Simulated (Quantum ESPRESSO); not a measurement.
The system is KF (Carobbiite), space group Fm-3m.

It takes space group Fm-3m (No. 225, cubic). Conventional cell: a = 5.175 Å, b = 5.175 Å, c = 5.175 Å, α = 90.00°, β = 90.00°, γ = 90.00°. Nearest to K lie 6 F at 2.59 Å. Nearest to F lie 6 K at 2.59 Å. Farther neighbours and most contacts between anions are not listed.

```xyz
2
Lattice="-2.5875 0.0000 2.5875 0.0000 2.5875 2.5875 -2.5875 2.5875 0.0000" Properties=species:S:1:pos:R:3 pbc="T T T"
K     0.0000    0.0000    0.0000
F    -2.5875    2.5875    2.5875
```

Computed with Quantum ESPRESSO 7.5: DFT LDA, scalar-relativistic, plane waves, JTH PAW pseudopotentials. Settings: cutoff 60 Ry, 8×8×8 k-mesh, fixed occupations, acoustic sum rule “simple”.

Unit eigenvectors of the mass-weighted matrix after the sum rule; no LO-TO term.

Give the vibrational modes at Γ at this level of theory.

2 atoms give 6 modes, of which three are translations at zero and 3 are optical. In the optical mode the centre of mass rests, so F takes the share M(K)/(M(F) + M(K)) = 67 % of the kinetic energy. The highest mode in this list at Γ, 211.7 cm⁻¹, has its largest share on F (67 % of the kinetic energy).

Modes at Γ, with each element's share of the kinetic energy:

```tsv
mode	frequency (cm⁻¹)	symmetry	K %	F %
1	0.0	acoustic	67	33
2	0.0	acoustic	67	33
3	0.0	acoustic	67	33
4	211.7	T1u	33	67
5	211.7	T1u	33	67
6	211.7	T1u	33	67
```

Displacements in mode 4 (211.7 cm⁻¹), the largest set to 1:
```
K1   0.00 -0.49  0.00
F2   0.00  1.00  0.00
```

Wall times in the study that this comes from, which may hold more runs than are used here (LDA, KF, 2 atoms, k-mesh 8×8×8, cutoff 60 Ry), on shared hosts:

| program | run | hardware | wall time |
| --- | --- | --- | --- |
| Quantum ESPRESSO's pw.x | SCF | 4 MPI ranks of Arm Neoverse V2 | 7.2 s |
| Quantum ESPRESSO's ph.x | phonons by linear response | 4 MPI ranks of Arm Neoverse V2 | 64 s |
| Quantum ESPRESSO's dynmat.x | zone-centre modes, IR and Raman | 1 thread of Arm Neoverse V2 | 0.48 s |

Each time is that of one step. Some steps read the files of earlier runs, which need not all be listed here.

[Host names and launcher messages were left out of these logs when they were recorded.]

[Logs are printed without paths, hosts, clocks, repeated set-up lines and the standing remarks that a program may print on its own settings, such as how far it seeks lower states.]

[Hosts, paths, dates, database ids (printed as entryN), source tags and the programs' standing remarks are cut or masked in the printed files.]
